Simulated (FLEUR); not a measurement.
# Magnetic state of CrI2 monolayer from several starts, part 2 of 3

A self-consistent run ends on one state, which hangs on the start. Several orders of CrI2 monolayer are started in FLEUR and their energies compared.

FLEUR MaX-R8.1; LDA (VWN) with U = 3.5 eV on Cr d; all-electron FLAPW film, Dirac cores, scalar-relativistic bands.

So far. Step 2 (Start 1: ferro +): After 24 cycles the largest moment stands at 3.97 μB.

### 3. Order 2, typed as antiferro q=(0,1/2,0) +-

Another pattern of signs weighs the neighbour shells otherwise.

This order needs a doubled cell of 6 atoms. The mesh is halved along the doubled vector, so that both cells sample the same points. The k list default-1 (kpts.xml, not shown) is a Γ-centred 6×3×1 mesh.

inp.xml

```
<?xml version="1.0" encoding="UTF-8" standalone="no"?>
<fleurInput fleurInputVersion="0.39">
   <comment>
      CrI2
   </comment>
   <calculationSetup>
      <cutoffs Kmax="3.6" Gmax="10.8" GmaxXC="10.8" numbands="0"/>
      <scfLoop itmax="130" minDistance="0.0001" maxIterBroyd="25" imix="Anderson" alpha="0.03" precondParam="0.0" spinf="2.0" sdNocoIR="T"/>
      <coreElectrons ctail="T" frcor="F" kcrel="0" coretail_lmax="0"/>
      <xcFunctional name="vwn" relativisticCorrections="F"/>
      <magnetism jspins="2"/>
      <soc l_soc="F" theta="0.0" phi="0.0" spav="F"/>
      <expertModes spex="0" secvar="F"/>
      <geometryOptimization l_f="F" forcealpha="1.0" forcemix="BFGS" epsdisp="0.00001" epsforce="0.00001"/>
      <ldaU l_linMix="F" mixParam="0.05" spinf="1.0"/>
   </calculationSetup>
   <cell>
      <bzIntegration valenceElectrons="96.0" mode="hist" fermiSmearingEnergy="0.00183747">
         <kPointListSelection listName="default-1"/>
         <xi:include xmlns:xi="http://www.w3.org/2001/XInclude" href="kpts.xml"> </xi:include>
      </bzIntegration>
      <xi:include xmlns:xi="http://www.w3.org/2001/XInclude" href="sym.xml"> </xi:include>
      <filmLattice scale="1.0" dVac="12.12" dTilda="14.62">
         <bravaisMatrixFilm>
            <row-1>    7.7501296644005233     0.0000000000000000</row-1>
            <row-2>   -7.7501296644005233    13.4236166137646098</row-2>
         </bravaisMatrixFilm>
         <vacuumEnergyParameters vacuum="1" spinUp="-.25" spinDown="-.25"/>
         <vacuumEnergyParameters vacuum="2" spinUp="-.25" spinDown="-.25"/>
      </filmLattice>
   </cell>
   <atomSpecies>
      <species name="Chromium (3.000" element="Cr" atomicNumber="24">
         <mtSphere radius="2.58" gridPoints="853" logIncrement="0.014"/>
         <atomicCutoffs lmax="10" lnonsphr="8"/>
         <electronConfig flipSpins="F">
            <coreConfig>(1s1/2) (2s1/2) (2p1/2) (2p3/2)</coreConfig>
            <valenceConfig>(3s1/2) (3p1/2) (3p3/2) (4s1/2) (3d3/2) (3d5/2)</valenceConfig>
            <stateOccupation state="(4s1/2)" spinUp="0.5" spinDown="0.5"/>
            <stateOccupation state="(3d3/2)" spinUp="1.0" spinDown="1.0"/>
            <stateOccupation state="(3d5/2)" spinUp="3.0" spinDown="0.0"/>
         </electronConfig>
         <energyParameters s="4" p="4" d="3" f="4"/>
         <ldaU l="2" U="3.5" J="0.0" l_amf="F"/>
         <lo type="SCLO" l="0" n="3" eDeriv="0"/>
         <lo type="SCLO" l="1" n="3" eDeriv="0"/>
      </species>
      <species name="Chromium (-3.000" element="Cr" atomicNumber="24">
         <mtSphere radius="2.58" gridPoints="853" logIncrement="0.014"/>
         <atomicCutoffs lmax="10" lnonsphr="8"/>
         <electronConfig flipSpins="F">
            <coreConfig>(1s1/2) (2s1/2) (2p1/2) (2p3/2)</coreConfig>
            <valenceConfig>(3s1/2) (3p1/2) (3p3/2) (4s1/2) (3d3/2) (3d5/2)</valenceConfig>
            <stateOccupation state="(4s1/2)" spinUp="0.5" spinDown="0.5"/>
            <stateOccupation state="(3d3/2)" spinUp="1.0" spinDown="1.0"/>
            <stateOccupation state="(3d5/2)" spinUp="0.0" spinDown="3.0"/>
         </electronConfig>
         <energyParameters s="4" p="4" d="3" f="4"/>
         <ldaU l="2" U="3.5" J="0.0" l_amf="F"/>
         <lo type="SCLO" l="0" n="3" eDeriv="0"/>
         <lo type="SCLO" l="1" n="3" eDeriv="0"/>
      </species>
      <species name="Iodine (I)" element="I" atomicNumber="53">
         <mtSphere radius="2.58" gridPoints="853" logIncrement="0.015"/>
         <atomicCutoffs lmax="10" lnonsphr="8"/>
         <electronConfig flipSpins="F">
            <coreConfig>(1s1/2) (2s1/2) (2p1/2) (2p3/2) (3s1/2) (3p1/2) (3p3/2) (4s1/2) (3d3/2) (3d5/2) (4p1/2) (4p3/2)</coreConfig>
            <valenceConfig>(5s1/2) (4d3/2) (4d5/2) (5p1/2) (5p3/2)</valenceConfig>
            <stateOccupation state="(5p1/2)" spinUp="0.833333" spinDown="0.833333"/>
            <stateOccupation state="(5p3/2)" spinUp="1.666667" spinDown="1.666667"/>
         </electronConfig>
         <energyParameters s="5" p="5" d="5" f="4"/>
         <lo type="SCLO" l="2" n="4" eDeriv="0"/>
      </species>
   </atomSpecies>
   <atomGroups>
      <atomGroup species="Chromium (3.000">
         <filmPos label="                   1">-1.000/3.000 1.000/6.000 .0100407462</filmPos>
         <force calculate="T" relaxXYZ="TTT"/>
      </atomGroup>
      <atomGroup species="Chromium (-3.000">
         <filmPos label="                   2">-1.000/3.000 -1.000/3.000 .0100407462</filmPos>
         <force calculate="T" relaxXYZ="TTT"/>
      </atomGroup>
      <atomGroup species="Iodine (I)">
         <filmPos label="                   3">.0000000000 .0000000000 -3.0791966784</filmPos>
         <force calculate="T" relaxXYZ="TTT"/>
      </atomGroup>
      <atomGroup species="Iodine (I)">
         <filmPos label="                   4">.0000000000 1.000/2.000 -3.0791966784</filmPos>
         <force calculate="T" relaxXYZ="TTT"/>
      </atomGroup>
      <atomGroup species="Iodine (I)">
         <filmPos label="                   5">1.000/3.000 1.000/3.000 3.0791966784</filmPos>
         <force calculate="T" relaxXYZ="TTT"/>
      </atomGroup>
      <atomGroup species="Iodine (I)">
         <filmPos label="                   6">1.000/3.000 -1.000/6.000 3.0791966784</filmPos>
         <force calculate="T" relaxXYZ="TTT"/>
      </atomGroup>
   </atomGroups>
   <output dos="F" band="F" slice="F">
      <bandDOS minEnergy="-.5*Htr" maxEnergy="0.5*Htr" sigma="0.015" storeEVData="T"/>
      <plotting iplot="0" polar="F">
         <plot TwoD="T" vec1="  1.0  0.0  0.0" vec2="  0.0  1.0  0.0" vec3="  0.0  0.0  1.0" zero="  0.0  0.0 -0.5" file="plot"/>
      </plotting>
      <moessbauerParams electricFieldGradient="F" isomerShift="F" coreHyperfine="F" valenceHyperfine="F"/>
   </output>
</fleurInput>
```

crystal.txt

```
CrI2
&input film=T cartesian=F /
4.10119200000  0.00000000000  0.00000000000
-4.10119200000  7.10347200000  0.00000000000
0.00000000000  0.00000000000  1.00000000000
1.8897261246
1.0 1.0 1.0

6
24 0.66666650000  0.16666650000  0.01004074622 : 3.000
24 0.66666650000  0.66666650000  0.01004074622 : -3.000
53 0.00000000000  0.00000000000  -3.07919667837
53 0.00000000000  0.50000000000  -3.07919667837
53 0.33333350000  0.33333350000  3.07919667837
53 0.33333350000  0.83333350000  3.07919667837

&kpt div1=6 div2=3 div3=1 gamma=T /
```

Command:

```sh
> OMP_NUM_THREADS=1 inpgen -f crystal.txt > inpgen.log  # inp.xml is then edited as shown
> OMP_NUM_THREADS=1 mpirun -n 4 fleur_MPI > fleur.log
```

What it wrote:

```text
[banner, memory and clock lines left out]
Welcome to FLEUR        (www.flapw.de)
      MaX-Release 8.1          (www.max-centre.eu)

 ========== k-point set info ==========
 Selected k-point list: default-1
 k-point list type: mesh
 0 x 0 x 0
 Number of k points: 12

 ------------Calculation Setup---------------------------
 Number of PE/node        :            4
 Number of OMP-threads    :            1
 k-points in parallel     :            4
 pe's per k-point         :            1
 No of k-point loops      :            3
 Eigenvalue solver        :       lapack
 Number of basis functions:         1271
 Approximate size of matrices (H+S) per k-point:         0.048 GB
 no density matrix found ... skipping LDA+U
 Reset of history
 Iteration:     1   Distance:       9.78150931 me/bohr^3
 Iteration:     2   Distance:       8.75683756 me/bohr^3
 Iteration:     3   Distance:       8.96464960 me/bohr^3
 Iteration:     4   Distance:       9.01241515 me/bohr^3
 Iteration:     5   Distance:       5.69641778 me/bohr^3
 Iteration:     6   Distance:       6.25016122 me/bohr^3
 Iteration:     7   Distance:       5.81658184 me/bohr^3
 Iteration:     8   Distance:       2.40545600 me/bohr^3
 Iteration:     9   Distance:       1.95139330 me/bohr^3
 Iteration:    10   Distance:       1.88430595 me/bohr^3
[... 46 iterations left out ...]
 Iteration:    57   Distance:       0.00216729 me/bohr^3
 Iteration:    58   Distance:       0.00038547 me/bohr^3
 Iteration:    59   Distance:       0.00073792 me/bohr^3
 Iteration:    60   Distance:       0.00080091 me/bohr^3
 Iteration:    61   Distance:       0.00086696 me/bohr^3
 Iteration:    62   Distance:       0.00057815 me/bohr^3
 Iteration:    63   Distance:       0.00030310 me/bohr^3
 Iteration:    64   Distance:       0.00033946 me/bohr^3
 Iteration:    65   Distance:       0.00015242 me/bohr^3
 Iteration:    66   Distance:       0.00002352 me/bohr^3

 ********************************************************************
 Run finished successfully
 Stop message:
   all done
 ********************************************************************

--- out.xml (last complete iteration) ---
<iteration numberForCurrentRun="   66" overallNumber="   66">
         [... left out ...]
         <bandgap value="0.6275080753" units="eV"/>
         <sumValenceSingleParticleEnergies value="-120.2589039014" units="Htr"/>
         <FermiEnergy value="-0.1855600034" units="Htr"/>
         <valenceDensity>
            <mtCharges spin="1">
               <mtCharge atomType="1" total="8.3048418" s="1.1498681" p="3.1477855" d="3.9916631" f="0.0128649"/>
               <mtCharge atomType="2" total="4.4749556" s="1.1192824" p="3.1213865" d="0.2191931" f="0.0123254"/>
               <mtCharge atomType="3" total="7.4749632" s="0.8225191" p="1.6373387" d="5.0097834" f="0.0043022"/>
               <mtCharge atomType="4" total="7.4337626" s="0.8200159" p="1.6066360" d="5.0042158" f="0.0023365"/>
               <mtCharge atomType="5" total="7.4759462" s="0.8224267" p="1.6380212" d="5.0100544" f="0.0043955"/>
               <mtCharge atomType="6" total="7.4348910" s="0.8199112" p="1.6076876" d="5.0043413" f="0.0023777"/>
            </mtCharges>
            <mtCharges spin="2">
               <mtCharge atomType="1" total="4.4749556" s="1.1192824" p="3.1213865" d="0.2191931" f="0.0123254"/>
               <mtCharge atomType="2" total="8.3048418" s="1.1498681" p="3.1477855" d="3.9916631" f="0.0128649"/>
               <mtCharge atomType="3" total="7.4337626" s="0.8200159" p="1.6066360" d="5.0042158" f="0.0023365"/>
               <mtCharge atomType="4" total="7.4749632" s="0.8225191" p="1.6373387" d="5.0097834" f="0.0043022"/>
               <mtCharge atomType="5" total="7.4348910" s="0.8199112" p="1.6076876" d="5.0043413" f="0.0023777"/>
               <mtCharge atomType="6" total="7.4759462" s="0.8224267" p="1.6380212" d="5.0100544" f="0.0043955"/>
            </mtCharges>
            <spinDependentCharge spin="1" total="48.0000004" interstitial="5.1527946" mtSpheres="42.5993605" vacuum1="0.1239909" vacuum2="0.1238543"/>
            <spinDependentCharge spin="2" total="48.0000004" interstitial="5.1527947" mtSpheres="42.5993605" vacuum1="0.1239909" vacuum2="0.1238543"/>
            <totalCharge value="96.0000008978"/>
         </valenceDensity>
         [... left out ...]
         <magneticMomentsInMTSpheres units="muBohr">
            <globalMagMoment atomType="1" vec="0.00000   0.00000   3.82989"/>
            <localMagMoment atomType="1" vec="0.00000   0.00000   3.82989"/>
            <globalMagMoment atomType="2" vec="0.00000   0.00000  -3.82989"/>
            <localMagMoment atomType="2" vec="0.00000   0.00000  -3.82989"/>
            <globalMagMoment atomType="3" vec="0.00000   0.00000   0.04120"/>
            <localMagMoment atomType="3" vec="0.00000   0.00000   0.04120"/>
            <globalMagMoment atomType="4" vec="0.00000   0.00000  -0.04120"/>
            <localMagMoment atomType="4" vec="0.00000   0.00000  -0.04120"/>
            <globalMagMoment atomType="5" vec="0.00000   0.00000   0.04106"/>
            <localMagMoment atomType="5" vec="0.00000   0.00000   0.04106"/>
            <globalMagMoment atomType="6" vec="0.00000   0.00000  -0.04106"/>
            <localMagMoment atomType="6" vec="0.00000   0.00000  -0.04106"/>
         </magneticMomentsInMTSpheres>
         [... left out ...]
         <totalEnergy value="   -30550.9527026171" units="Htr">
            <sumOfEigenvalues value="   -18653.3343852546">
               <coreElectrons value="-18533.0754813532"/>
               <valenceElectrons value="-120.2589039014"/>
            </sumOfEigenvalues>
            <densityCoulombPotentialIntegral value="-49867.9383510041"/>
            <densityEffectivePotentialIntegral value="-50924.8228361514"/>
            <chargeDenXCDenIntegral value="-797.0608665236"/>
            <FockExchangeEnergyValence value="0.0000000000"/>
            <FockExchangeEnergyCore value="0.0000000000"/>
         [... left out ...]
            <dftUCorrection value="-0.4539655435"/>
            <tkbTimesEntropy value="0.0000176830"/>
            <freeEnergy value="-30550.9527203001"/>
            <extrapolationTo0K value="-30550.9527114586"/>
         </totalEnergy>
         <ldaUDensityMatrix>
            <densityMatrixFor spin="1" atomType="1" uIndex="1" l="2" U="3.50000000" J="0.00000000">
               (+0.82364,+0.00000) (-0.00003,+0.15318) (+0.00047,-0.00002) (-0.00004,+0.13804) (-0.10854,+0.00000)
               (-0.00003,-0.15318) (+0.71232,+0.00000) (+0.00003,-0.00502) (-0.22554,+0.00000) (-0.00004,-0.13903)
               (+0.00047,+0.00002) (+0.00003,+0.00502) (+0.91869,+0.00000) (+0.00003,+0.00498) (+0.00035,+0.00002)
               (-0.00004,-0.13804) (-0.22554,+0.00000) (+0.00003,-0.00498) (+0.71393,+0.00000) (-0.00003,-0.15331)
               (-0.10854,+0.00000) (-0.00004,+0.13903) (+0.00035,-0.00002) (-0.00003,+0.15331) (+0.82308,+0.00000)
            </densityMatrixFor>
            <densityMatrixFor spin="1" atomType="2" uIndex="2" l="2" U="3.50000000" J="0.00000000">
               (+0.03877,+0.00000) (+0.00000,-0.00514) (+0.00042,+0.00000) (+0.00000,-0.03489) (+0.00307,+0.00000)
               (+0.00000,+0.00514) (+0.06364,+0.00000) (-0.00001,-0.00067) (+0.00637,+0.00000) (+0.00000,+0.03486)
               (+0.00042,+0.00000) (-0.00001,+0.00067) (+0.01417,+0.00000) (-0.00001,+0.00065) (+0.00033,+0.00000)
               (+0.00000,+0.03489) (+0.00637,+0.00000) (-0.00001,-0.00065) (+0.06380,+0.00000) (+0.00000,+0.00506)
               (+0.00307,+0.00000) (+0.00000,-0.03486) (+0.00033,+0.00000) (+0.00000,-0.00506) (+0.03881,+0.00000)
            </densityMatrixFor>
            <densityMatrixFor spin="2" atomType="1" uIndex="1" l="2" U="3.50000000" J="0.00000000">
               (+0.03877,+0.00000) (+0.00000,-0.00514) (+0.00042,+0.00000) (+0.00000,-0.03489) (+0.00307,+0.00000)
               (+0.00000,+0.00514) (+0.06364,+0.00000) (-0.00001,-0.00067) (+0.00637,+0.00000) (+0.00000,+0.03486)
               (+0.00042,+0.00000) (-0.00001,+0.00067) (+0.01417,+0.00000) (-0.00001,+0.00065) (+0.00033,+0.00000)
               (+0.00000,+0.03489) (+0.00637,+0.00000) (-0.00001,-0.00065) (+0.06380,+0.00000) (+0.00000,+0.00506)
               (+0.00307,+0.00000) (+0.00000,-0.03486) (+0.00033,+0.00000) (+0.00000,-0.00506) (+0.03881,+0.00000)
            </densityMatrixFor>
            <densityMatrixFor spin="2" atomType="2" uIndex="2" l="2" U="3.50000000" J="0.00000000">
               (+0.82364,+0.00000) (-0.00003,+0.15318) (+0.00047,-0.00002) (-0.00004,+0.13804) (-0.10854,+0.00000)
               (-0.00003,-0.15318) (+0.71232,+0.00000) (+0.00003,-0.00502) (-0.22554,+0.00000) (-0.00004,-0.13903)
               (+0.00047,+0.00002) (+0.00003,+0.00502) (+0.91869,+0.00000) (+0.00003,+0.00498) (+0.00035,+0.00002)
[... rest left out ...]
```

Elapsed: 22 min, on 4 MPI ranks of Arm Neoverse V1, shared host; peak memory 3.6 GiB; 88 min of CPU time.

Spin moment in the muffin-tin sphere by atom:

```csv
atom,spin moment in the muffin-tin sphere (μB)
Cr1,3.83
Cr2,-3.83
I3,0.04
I4,-0.04
I5,0.04
I6,-0.04
```

Numbers from this step:

```yaml
free_energy: -831333.7747 eV
program_s_band_gap_on_this_mesh_in_a_metal_only_a_level_spacing: 0.6275 eV
magnetization: 0 μB
final_state: antiferromagnetic
```

It lies 123 meV a seeded atom under the first start, and its largest moment is 3.83 μB against 3.97 μB.

[end of part 2 of 3]

[Logs and program files are shortened in this print: banners, set-up blocks, solver, clock and traceback lines can be left out without a mark of their own.]

[Logs are printed without paths, hosts, clocks, repeated set-up lines and the standing remarks that a program may print on its own settings, such as how far it seeks lower states.]

[Hosts, paths, dates, database ids (printed as entryN), source tags and the programs' standing remarks are cut or masked in the printed files.]

[Where a cell is said to come from a database of computed structures, the database is the Materials Project.]
